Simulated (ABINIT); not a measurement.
# How the form of the self-energy moves the gap of LiBr (P6_3mc), part 2 of 2

Wanted: the gap of LiBr (P6_3mc) under several approximations, with cost.

ABINIT 10.8.3; LDA and many-body steps on it, plane waves. Known limits of the many-body steps: not at the basis limit; no spin-orbit coupling; coarse k mesh.

So far. Step 6 (G0W0, von der Linden-Horsch plasmon pole): Against G0W0 in ABINIT (3×3×2 mesh, 85 bands, screening to 122.5 eV, Godby-Needs plasmon pole), the gap moves by +0.085 eV. Step 7 (G0W0, Engel-Farid plasmon pole): Against G0W0 in ABINIT (3×3×2 mesh, 85 bands, screening to 122.5 eV, Godby-Needs plasmon pole), the gap moves by +0.051 eV.

**8. One-shot SEX**

This step: one-shot SEX on LDA, plane waves, norm-conserving pseudopotentials.

File run.abi:

```
acell 3*1.0 Angstrom
rprim 
  4.139870978409 -0.000000000002 0.000000000000
  -2.069935489203 3.585233435693 0.000000000000
  0.000000000000 0.000000000000 6.693291490000
ntypat 2
znucl 3 35
natom 4
typat 1 1 2 2
xred 
  0.666666666667 0.333333333333 0.876875240000
  0.333333333333 0.666666666667 0.376875240000
  0.666666666667 0.333333333333 0.498122760000
  0.333333333333 0.666666666667 0.998122760000
pp_dirpath "pseudos"
pseudos "Li.upf, Br.upf"
ecut 33
ngkpt 3 3 2
nshiftk 1
shiftk 0 0 0
kptopt 1
chksymbreak 0
istwfk *1
occopt 1
irdwfk 1
optdriver 4
nband 85
gwcalctyp 6
ecutsigx 33
symsigma 1
nkptgw 1
kptgw 
  0.0000000000 0.0000000000 0.0000000000
bdgw 
  8 12
ecuteps 4.5
irdscr 1
indata_prefix "in"
outdata_prefix "out"
tmpdata_prefix "tmp"
```

The run is started by

```
$ OMP_NUM_THREADS=1 mpirun -n 4 abinit run.abi > log
```

Numbers of over 12 decimals in the logs are rounded to 6 here.

Output:

```text
.Version 10.8.3 of ABINIT. v10.8.2 released Aug 2026.

 Symmetries : space group P6_3 m c (#186); Bravais hP (primitive hexag.)
[... echo of the input left out ...]
== DATASET  1 ==================================================================
-   mpi_nproc: 4, omp_nthreads: 1 (-1 if OMP is not activated)

--- !DatasetInfo
iteration_state: {dtset: 1, }
dimensions: {natom: 4, nkpt: 6, mband: 85, nsppol: 1, nspinor: 1, nspden: 1, mpw: 6102, }
cutoff_energies: {ecut:  33.0, pawecutdg:  -1.0, }
[...]
10  -1.047 -12.934 -16.521   8.303   1.000   0.000  -8.218   4.716   3.669
       11   3.587  -7.533  -3.325   1.368   1.000   0.000  -1.957   5.576   9.163
       12   5.619  -8.015  -3.455   1.397   1.000   0.000  -2.058   5.956  11.576

== END DATASET(S) ==============================================================
================================================================================

 -outvars: echo values of variables after computation  --------
           etotal      0.0000000000E+00
            nband          85
             nkpt           6
          spgroup         186
 [... the other variables as echoed above ...]

 Calculation completed.
```

The job ended after 3.5 s (4 MPI ranks of Arm Neoverse N1, shared host; peak memory 0.55 GiB).

Numbers from this step:

- quasiparticle gap on the points computed: 5.494 eV
- starting gap on the mesh: 4.634 eV
- k of the valence top: 0, 0, 0
- k of the conduction bottom: 0, 0, 0
- least direct quasiparticle gap on the computed points: 5.494 eV

Against G0W0 in ABINIT (3×3×2 mesh, 85 bands, screening to 122.5 eV, Godby-Needs plasmon pole), the gap moves by −1.578 eV.

**9. One-shot COHSEX**

This step: one-shot COHSEX on LDA, plane waves, norm-conserving pseudopotentials.

run.abi: that of step 8 with these lines changed.

```diff
@@ -27,3 +27,3 @@
 nband 85
-gwcalctyp 6
+gwcalctyp 7
 ecutsigx 33
```

Output:

```text
.Version 10.8.3 of ABINIT. v10.8.2 released Aug 2026.

 Symmetries : space group P6_3 m c (#186); Bravais hP (primitive hexag.)
[... echo of the input left out ...]
== DATASET  1 ==================================================================
-   mpi_nproc: 4, omp_nthreads: 1 (-1 if OMP is not activated)

--- !DatasetInfo
iteration_state: {dtset: 1, }
dimensions: {natom: 4, nkpt: 6, mband: 85, nsppol: 1, nspinor: 1, nspden: 1, mpw: 6102, }
cutoff_energies: {ecut:  33.0, pawecutdg:  -1.0, }
[...]
10  -1.047 -12.934 -16.521   0.030   1.000   0.000 -16.490  -3.557  -4.604
       11   3.587  -7.533  -3.325  -3.873   1.000   0.000  -7.197   0.335   3.922
       12   5.619  -8.015  -3.455  -4.021   1.000   0.000  -7.476   0.538   6.158

== END DATASET(S) ==============================================================
================================================================================

 -outvars: echo values of variables after computation  --------
           etotal      0.0000000000E+00
            nband          85
             nkpt           6
          spgroup         186
 [... the other variables as echoed above ...]

 Calculation completed.
```

The job ended after 3.5 s (4 MPI ranks; peak memory 0.55 GiB; 14 s of CPU time).

This step gave:

```
quasiparticle gap on the points computed              : 8.526 eV
starting gap on the mesh                              : 4.634 eV
k of the valence top                                  : 0, 0, 0
k of the conduction bottom                            : 0, 0, 0
least direct quasiparticle gap on the computed points : 8.526 eV
```

Against G0W0 in ABINIT (3×3×2 mesh, 85 bands, screening to 122.5 eV, Godby-Needs plasmon pole), the gap moves by +1.454 eV.

**10. One-shot Hartree-Fock**

This step: one-shot Hartree-Fock on LDA, plane waves, norm-conserving pseudopotentials.

run.abi: that of step 9 with these lines changed.

```diff
@@ -26,4 +26,4 @@
 optdriver 4
-nband 85
-gwcalctyp 7
+nband 14
+gwcalctyp 5
 ecutsigx 33
@@ -35,4 +35,4 @@
   8 12
-ecuteps 4.5
-irdscr 1
+ixc_sigma 40
+fftgw 31
 indata_prefix "in"
```

Output:

```text
.Version 10.8.3 of ABINIT. v10.8.2 released Aug 2026.

 Symmetries : space group P6_3 m c (#186); Bravais hP (primitive hexag.)
[... echo of the input left out ...]
== DATASET  1 ==================================================================
-   mpi_nproc: 4, omp_nthreads: 1 (-1 if OMP is not activated)

--- !DatasetInfo
iteration_state: {dtset: 1, }
dimensions: {natom: 4, nkpt: 6, mband: 14, nsppol: 1, nspinor: 1, nspden: 1, mpw: 6102, }
cutoff_energies: {ecut:  33.0, pawecutdg:  -1.0, }
[...]
10  -1.047 -12.934 -16.521   0.000   1.000   0.000 -16.521  -3.587  -4.634
       11   3.587  -7.533  -3.325   0.000   1.000   0.000  -3.325   4.208   7.795
       12   5.619  -8.015  -3.455   0.000   1.000   0.000  -3.455   4.560  10.179

== END DATASET(S) ==============================================================
================================================================================

 -outvars: echo values of variables after computation  --------
           etotal      0.0000000000E+00
            nband          14
             nkpt           6
          spgroup         186
 [... the other variables as echoed above ...]

 Calculation completed.
```

It took 3.3 s on 4 MPI ranks; peak memory 0.49 GiB; 13 s of CPU time.

Numbers from this step:

| Property | Result |
| --- | --- |
| quasiparticle gap on the points computed | 12.43 eV |
| starting gap on the mesh | 4.634 eV |
| k of the valence top | 0, 0, 0 |
| k of the conduction bottom | 0, 0, 0 |
| least direct quasiparticle gap on the computed points | 12.43 eV |

Against G0W0 in ABINIT (3×3×2 mesh, 85 bands, screening to 122.5 eV, Godby-Needs plasmon pole), the gap moves by +5.357 eV.

**11. Screening, 3×3×2 mesh, 85 bands, screening to 122.5 eV**

This step: RPA screening on LDA, plane waves, norm-conserving pseudopotentials.

run.abi: that of step 10 with these lines changed.

```diff
@@ -25,14 +25,14 @@
 irdwfk 1
-optdriver 4
-nband 14
-gwcalctyp 5
-ecutsigx 33
-symsigma 1
-nkptgw 1
-kptgw 
-  0.0000000000 0.0000000000 0.0000000000
-bdgw 
-  8 12
-ixc_sigma 40
-fftgw 31
+optdriver 3
+nband 85
+ecuteps 4.5
+inclvkb 2
+awtr 1
+symchi 1
+gwcalctyp 2
+nfreqre 16
+freqremax 40 eV
+nfreqim 8
+spmeth 1
+nomegasf 120
 indata_prefix "in"
```

Output:

```text
.Version 10.8.3 of ABINIT. v10.8.2 released Aug 2026.

 Symmetries : space group P6_3 m c (#186); Bravais hP (primitive hexag.)
[... echo of the input left out ...]
== DATASET  1 ==================================================================
-   mpi_nproc: 4, omp_nthreads: 1 (-1 if OMP is not activated)

--- !DatasetInfo
iteration_state: {dtset: 1, }
dimensions: {natom: 4, nkpt: 6, mband: 85, nsppol: 1, nspinor: 1, nspden: 1, mpw: 6102, }
cutoff_energies: {ecut:  33.0, pawecutdg:  -1.0, }
electrons: {nelect:   2.00000000E+01, charge:   0.00000000E+00, occopt:   1.00000000E+00, tsmear:   1.00000000E-02, }

 SCREENING: Calculation of the susceptibility and dielectric matrices

 Based on a program developped by R.W. Godby, V. Olevano, G. Onida, and L. Reining.
 Incorporated in ABINIT by V. Olevano, G.-M. Rignanese, and M. Torrent.
.Using double precision arithmetic ; gwpc =  8

[... cell and pseudopotentials left out ...]
--------------------------------------------------------------------------------

 ==== K-mesh for the wavefunctions ====
 Number of points in the irreducible wedge :     6
[... list of points left out ...]
 Together with 12 symmetry operations and time-reversal symmetry
 yields    18 points in the full Brillouin Zone.

 ==== Q-mesh for the screening function ====
 Number of points in the irreducible wedge :     6
[... list of points left out ...]
 Together with 12 symmetry operations and time-reversal symmetry
 yields    18 points in the full Brillouin Zone.

 setmesh: FFT mesh size selected  =    25x   25x   48
          total number of points  =        30000

 vcoul_init : cutoff-mode = AUXILIARY_FUNCTION
 q-points for optical limit:   1
     1)      0.000010    0.000020    0.000030

- screening: taking advantage of time-reversal symmetry
- Maximum band index for partially occupied states nbvw = 10
- Remaining bands to be divided among processors   nbcw = 75
- Number of bands treated by each node ~18

 Number of electrons calculated from density =   20.0000; Expected =   20.0000
 average of density, n =  0.029832
 r_s =    2.0002
 omega_plasma =   16.6610 [eV]

 calculating chi0 at frequencies [eV] :
  1    0.000000E+00    0.000000E+00
  2    2.666667E+00    0.000000E+00
  3    5.333333E+00    0.000000E+00
[...]
23    0.000000E+00    4.243259E+01
 24    0.000000E+00    5.974555E+01

--------------------------------------------------------------------------------
  q-point number  1        q = ( 0.000000, 0.000000, 0.000000) [r.l.u.]
--------------------------------------------------------------------------------
[... chi0 elements left out ...]
  [... further frequencies ...]

 No. of calculated frequencies >  15, stop printing
 For q-point:  0.000010 0.000020 0.000030
  dielectric constant =   2.8214
  dielectric constant without local fields =   3.3757

  Average fulfillment of the sum rule on Im[epsilon] for q-point    1 :     72.32  [%]
[... wings left out ...]
  q-point number  2        q = ( 0.333333, 0.000000, 0.000000) [r.l.u.]
--------------------------------------------------------------------------------
[... chi0 elements left out ...]
  [... further frequencies ...]

 No. of calculated frequencies >  15, stop printing
  Average fulfillment of the sum rule on Im[epsilon] for q-point    2 :     78.02  [%]

 [... 4 further q-points ...]
```

The job ended after 36 s (4 MPI ranks; peak memory 1.4 GiB).

This step gave:

| Quantity | Value |
| --- | --- |
| ε∞ with local fields, on this mesh, along the program's q direction | 2.821 |
| the same without local fields | 3.376 |
| plasma frequency | 16.66 eV |
| plane waves in the screening matrix | 313 |

**12. G0W0, contour deformation**

This step: G0W0 on LDA, plane waves, norm-conserving pseudopotentials.

run.abi: that of step 11 with these lines changed.

```diff
@@ -25,14 +25,14 @@
 irdwfk 1
-optdriver 3
+optdriver 4
 nband 85
+gwcalctyp 2
+ecutsigx 33
+symsigma 1
+nkptgw 1
+kptgw 
+  0.0000000000 0.0000000000 0.0000000000
+bdgw 
+  8 12
 ecuteps 4.5
-inclvkb 2
-awtr 1
-symchi 1
-gwcalctyp 2
-nfreqre 16
-freqremax 40 eV
-nfreqim 8
-spmeth 1
-nomegasf 120
+irdscr 1
 indata_prefix "in"
```

Output:

```text
.Version 10.8.3 of ABINIT. v10.8.2 released Aug 2026.

 Symmetries : space group P6_3 m c (#186); Bravais hP (primitive hexag.)
[... echo of the input left out ...]
== DATASET  1 ==================================================================
-   mpi_nproc: 4, omp_nthreads: 1 (-1 if OMP is not activated)

--- !DatasetInfo
iteration_state: {dtset: 1, }
dimensions: {natom: 4, nkpt: 6, mband: 85, nsppol: 1, nspinor: 1, nspden: 1, mpw: 6102, }
cutoff_energies: {ecut:  33.0, pawecutdg:  -1.0, }
[...]
9  -1.089 -12.919 -16.584   2.070   0.800  -0.250 -14.195  -1.276  -2.365
[...]
12   5.619  -8.015  -3.455  -2.940   0.839  -0.192  -6.655   1.359   6.979
       12   0.000   0.000   0.000  -0.001   0.000   0.000  -0.001  -0.001  -0.001

== END DATASET(S) ==============================================================
================================================================================

 -outvars: echo values of variables after computation  --------
           etotal      0.0000000000E+00
            nband          85
             nkpt           6
          spgroup         186
 [... the other variables as echoed above ...]

 Calculation completed.
```

The job ended after 6.6 s (4 MPI ranks; peak memory 1.1 GiB; 26 s of CPU time).

Numbers from this step:

* G0W0 gap on the points computed: 7.035 eV
* starting gap on the mesh: 4.634 eV
* k of the valence top: 0, 0, 0
* k of the conduction bottom: 0, 0, 0
* least direct G0W0 gap on the computed points: 7.035 eV

Against G0W0 in ABINIT (3×3×2 mesh, 85 bands, screening to 122.5 eV, Godby-Needs plasmon pole), the gap moves by −0.037 eV.

**13. Screening, 3×3×2 mesh, 85 bands, screening to 122.5 eV**

This step: RPA screening on LDA, plane waves, norm-conserving pseudopotentials.

run.abi: that of step 12 with these lines changed.

```diff
@@ -25,14 +25,11 @@
 irdwfk 1
-optdriver 4
+optdriver 3
 nband 85
-gwcalctyp 2
-ecutsigx 33
-symsigma 1
-nkptgw 1
-kptgw 
-  0.0000000000 0.0000000000 0.0000000000
-bdgw 
-  8 12
 ecuteps 4.5
-irdscr 1
+inclvkb 2
+awtr 1
+symchi 1
+gwcalctyp 1
+nfreqre 0
+nfreqim 16
 indata_prefix "in"
```

Output:

```text
.Version 10.8.3 of ABINIT. v10.8.2 released Aug 2026.

 Symmetries : space group P6_3 m c (#186); Bravais hP (primitive hexag.)
[... echo of the input left out ...]
== DATASET  1 ==================================================================
-   mpi_nproc: 4, omp_nthreads: 1 (-1 if OMP is not activated)

--- !DatasetInfo
iteration_state: {dtset: 1, }
dimensions: {natom: 4, nkpt: 6, mband: 85, nsppol: 1, nspinor: 1, nspden: 1, mpw: 6102, }
cutoff_energies: {ecut:  33.0, pawecutdg:  -1.0, }
[...]
No. of calculated frequencies >  15, stop printing
 For q-point:  0.000010 0.000020 0.000030
  dielectric constant =   2.8131
  dielectric constant without local fields =   3.3655

  Average fulfillment of the sum rule on Im[epsilon] for q-point    1 :     72.32  [%]
[... wings left out ...]
  q-point number  2        q = ( 0.333333, 0.000000, 0.000000) [r.l.u.]
--------------------------------------------------------------------------------
[... chi0 elements left out ...]
  [... further frequencies ...]

 No. of calculated frequencies >  15, stop printing
  Average fulfillment of the sum rule on Im[epsilon] for q-point    2 :     78.01  [%]

 [... 4 further q-points ...]
```

The job ended after 57 s (4 MPI ranks; peak memory 0.92 GiB; 3.8 min of CPU time).

This step gave:

```yaml
eps_infinity_with_local_fields_on_this_mesh_along_the_program_s_q_direction: 2.813
the_same_without_local_fields: 3.365
plasma_frequency: 16.66 eV
plane_waves_in_the_screening_matrix: 313
```

**14. G0W0, analytic continuation**

This step: G0W0 on LDA, plane waves, norm-conserving pseudopotentials.

run.abi: that of step 13 with these lines changed.

```diff
@@ -25,11 +25,16 @@
 irdwfk 1
-optdriver 3
+optdriver 4
 nband 85
+gwcalctyp 1
+ecutsigx 33
+symsigma 1
+nkptgw 1
+kptgw 
+  0.0000000000 0.0000000000 0.0000000000
+bdgw 
+  8 12
 ecuteps 4.5
-inclvkb 2
-awtr 1
-symchi 1
-gwcalctyp 1
-nfreqre 0
-nfreqim 16
+irdscr 1
+nomegasi 12
+omegasimax 25 eV
 indata_prefix "in"
```

Output:

```text
.Version 10.8.3 of ABINIT. v10.8.2 released Aug 2026.

 Symmetries : space group P6_3 m c (#186); Bravais hP (primitive hexag.)
[... echo of the input left out ...]
== DATASET  1 ==================================================================
-   mpi_nproc: 4, omp_nthreads: 1 (-1 if OMP is not activated)

--- !DatasetInfo
iteration_state: {dtset: 1, }
dimensions: {natom: 4, nkpt: 6, mband: 85, nsppol: 1, nspinor: 1, nspden: 1, mpw: 6102, }
cutoff_energies: {ecut:  33.0, pawecutdg:  -1.0, }
[...]
9  -2.359 -12.919 -16.584   2.050   0.800  -0.250 -14.187  -1.268  -3.627
[...]
12   4.349  -8.015  -3.455  -2.936   0.848  -0.179  -6.650   1.364   5.714
       12   0.000   0.000   0.000  -0.018  -0.007  -0.010  -0.029  -0.029  -0.029

== END DATASET(S) ==============================================================
================================================================================

 -outvars: echo values of variables after computation  --------
           etotal      0.0000000000E+00
            nband          85
             nkpt           6
          spgroup         186
 [... the other variables as echoed above ...]

 Calculation completed.
```

Run time: 9.4 s. Hardware: 4 MPI ranks; peak memory 1 GiB; 37 s of CPU time.

This step gave:

```yaml
g0w0_gap_on_the_points_computed: 6.996 eV
starting_gap_on_the_mesh: 4.634 eV
k_of_the_valence_top: 0, 0, 0
k_of_the_conduction_bottom: 0, 0, 0
least_direct_g0w0_gap_on_the_computed_points: 6.996 eV
```

Against G0W0 in ABINIT (3×3×2 mesh, 85 bands, screening to 122.5 eV, Godby-Needs plasmon pole), the gap moves by −0.076 eV.

**15. The runs together**

Times are wall times on 4 MPI ranks of Arm Neoverse N1, shared host, good to a factor of about two. A run's time includes the screening step that it read.

| run | mesh | bands | screening cutoff (eV) | DFT gap (eV) | gap on the mesh (eV) | direct (eV) | ε∞ used | time |
| --- | --- | --- | --- | --- | --- | --- | --- | --- |
| G0W0, Godby-Needs plasmon pole | 3×3×2 | 85 | 122.5 | 4.634 | 7.072 | 7.072 | 2.81 | 30 s |
| G0W0, Hybertsen-Louie plasmon pole | 3×3×2 | 85 | 122.5 | 4.634 | 7.192 | 7.192 | 2.81 | 29 s |
| G0W0, von der Linden-Horsch plasmon pole | 3×3×2 | 85 | 122.5 | 4.634 | 7.157 | 7.157 | 2.81 | 28 s |
| G0W0, Engel-Farid plasmon pole | 3×3×2 | 85 | 122.5 | 4.634 | 7.123 | 7.123 | 2.81 | 28 s |
| one-shot SEX | 3×3×2 | 85 | 122.5 | 4.634 | 5.494 | 5.494 | 2.81 | 24 s |
| one-shot COHSEX | 3×3×2 | 85 | 122.5 | 4.634 | 8.526 | 8.526 | 2.81 | 24 s |
| one-shot Hartree-Fock | 3×3×2 | - | - | 4.634 | 12.429 | 12.429 | - | 3.3 s |
| G0W0, contour deformation | 3×3×2 | 85 | 122.5 | 4.634 | 7.035 | 7.035 | 2.82 | 43 s |
| G0W0, analytic continuation | 3×3×2 | 85 | 122.5 | 4.634 | 6.996 | 6.996 | 2.81 | 67 s |

**16. Results**

| Quantity | Value |
| --- | --- |
| G0W0, Godby-Needs plasmon pole | 7.072 eV |
| G0W0, Hybertsen-Louie plasmon pole | 7.192 eV |
| G0W0, von der Linden-Horsch plasmon pole | 7.157 eV |
| G0W0, Engel-Farid plasmon pole | 7.123 eV |
| one-shot SEX | 5.494 eV |
| one-shot COHSEX | 8.526 eV |
| one-shot Hartree-Fock | 12.429 eV |
| G0W0, contour deformation | 7.035 eV |
| G0W0, analytic continuation | 6.996 eV |
| known limits | not at the basis limit; no spin-orbit coupling; coarse k mesh |

G0W0, Hybertsen-Louie plasmon pole: +0.120 eV against G0W0, Godby-Needs plasmon pole. G0W0, von der Linden-Horsch plasmon pole: +0.085 eV against G0W0, Godby-Needs plasmon pole. G0W0, Engel-Farid plasmon pole: +0.051 eV against G0W0, Godby-Needs plasmon pole. One-shot SEX: −1.578 eV against G0W0, Godby-Needs plasmon pole. One-shot COHSEX: +1.454 eV against G0W0, Godby-Needs plasmon pole. One-shot Hartree-Fock: +5.357 eV against G0W0, Godby-Needs plasmon pole. G0W0, contour deformation: −0.037 eV against G0W0, Godby-Needs plasmon pole. G0W0, analytic continuation: −0.076 eV against G0W0, Godby-Needs plasmon pole. Bare exchange alone opens the gap to 12.43 eV; against G0W0, correlation takes back 5.36 eV. Static COHSEX lies above G0W0: it lacks the factor Z and overstates the Coulomb hole of the filled states. Bands and cutoff are finite, so the gap is not at the basis limit. The miss can reach some tenths of an eV and take either sign; the mesh is an error of its own. In the G0W0 runs levels were corrected at 1 k point alone, so a gap called «on the mesh» is the least over those, and an edge elsewhere would be missed. The 3×3×2 mesh is coarse for this cell, which bears on the long-range parts of exchange and screening. The many-body steps are scalar-relativistic: spin-orbit coupling is not in them.

[Paths, hosts, dates, memory and timing lines, banners, echoed tables and standing remarks are left out of the program output.]

[Logs are printed without paths, hosts, clocks, repeated set-up lines and the standing remarks that a program may print on its own settings, such as how far it seeks lower states.]

[Runs of the session that timed out or met a known fault of the program may be left out.]

[Hosts, paths, dates, database ids (printed as entryN), source tags and the programs' standing remarks are cut or masked in the printed files.]

[G0W0 gaps are taken among the corrected bands and points alone; a level outside them can change the order at an edge.]

[Where the unnamed code stands beside ABINIT at settings called matched, ABINIT's density can come from a denser mesh and the files from another edition; pairs whose starting gaps differed by over 0.03 eV were left out, so agreement reads better than it is.]
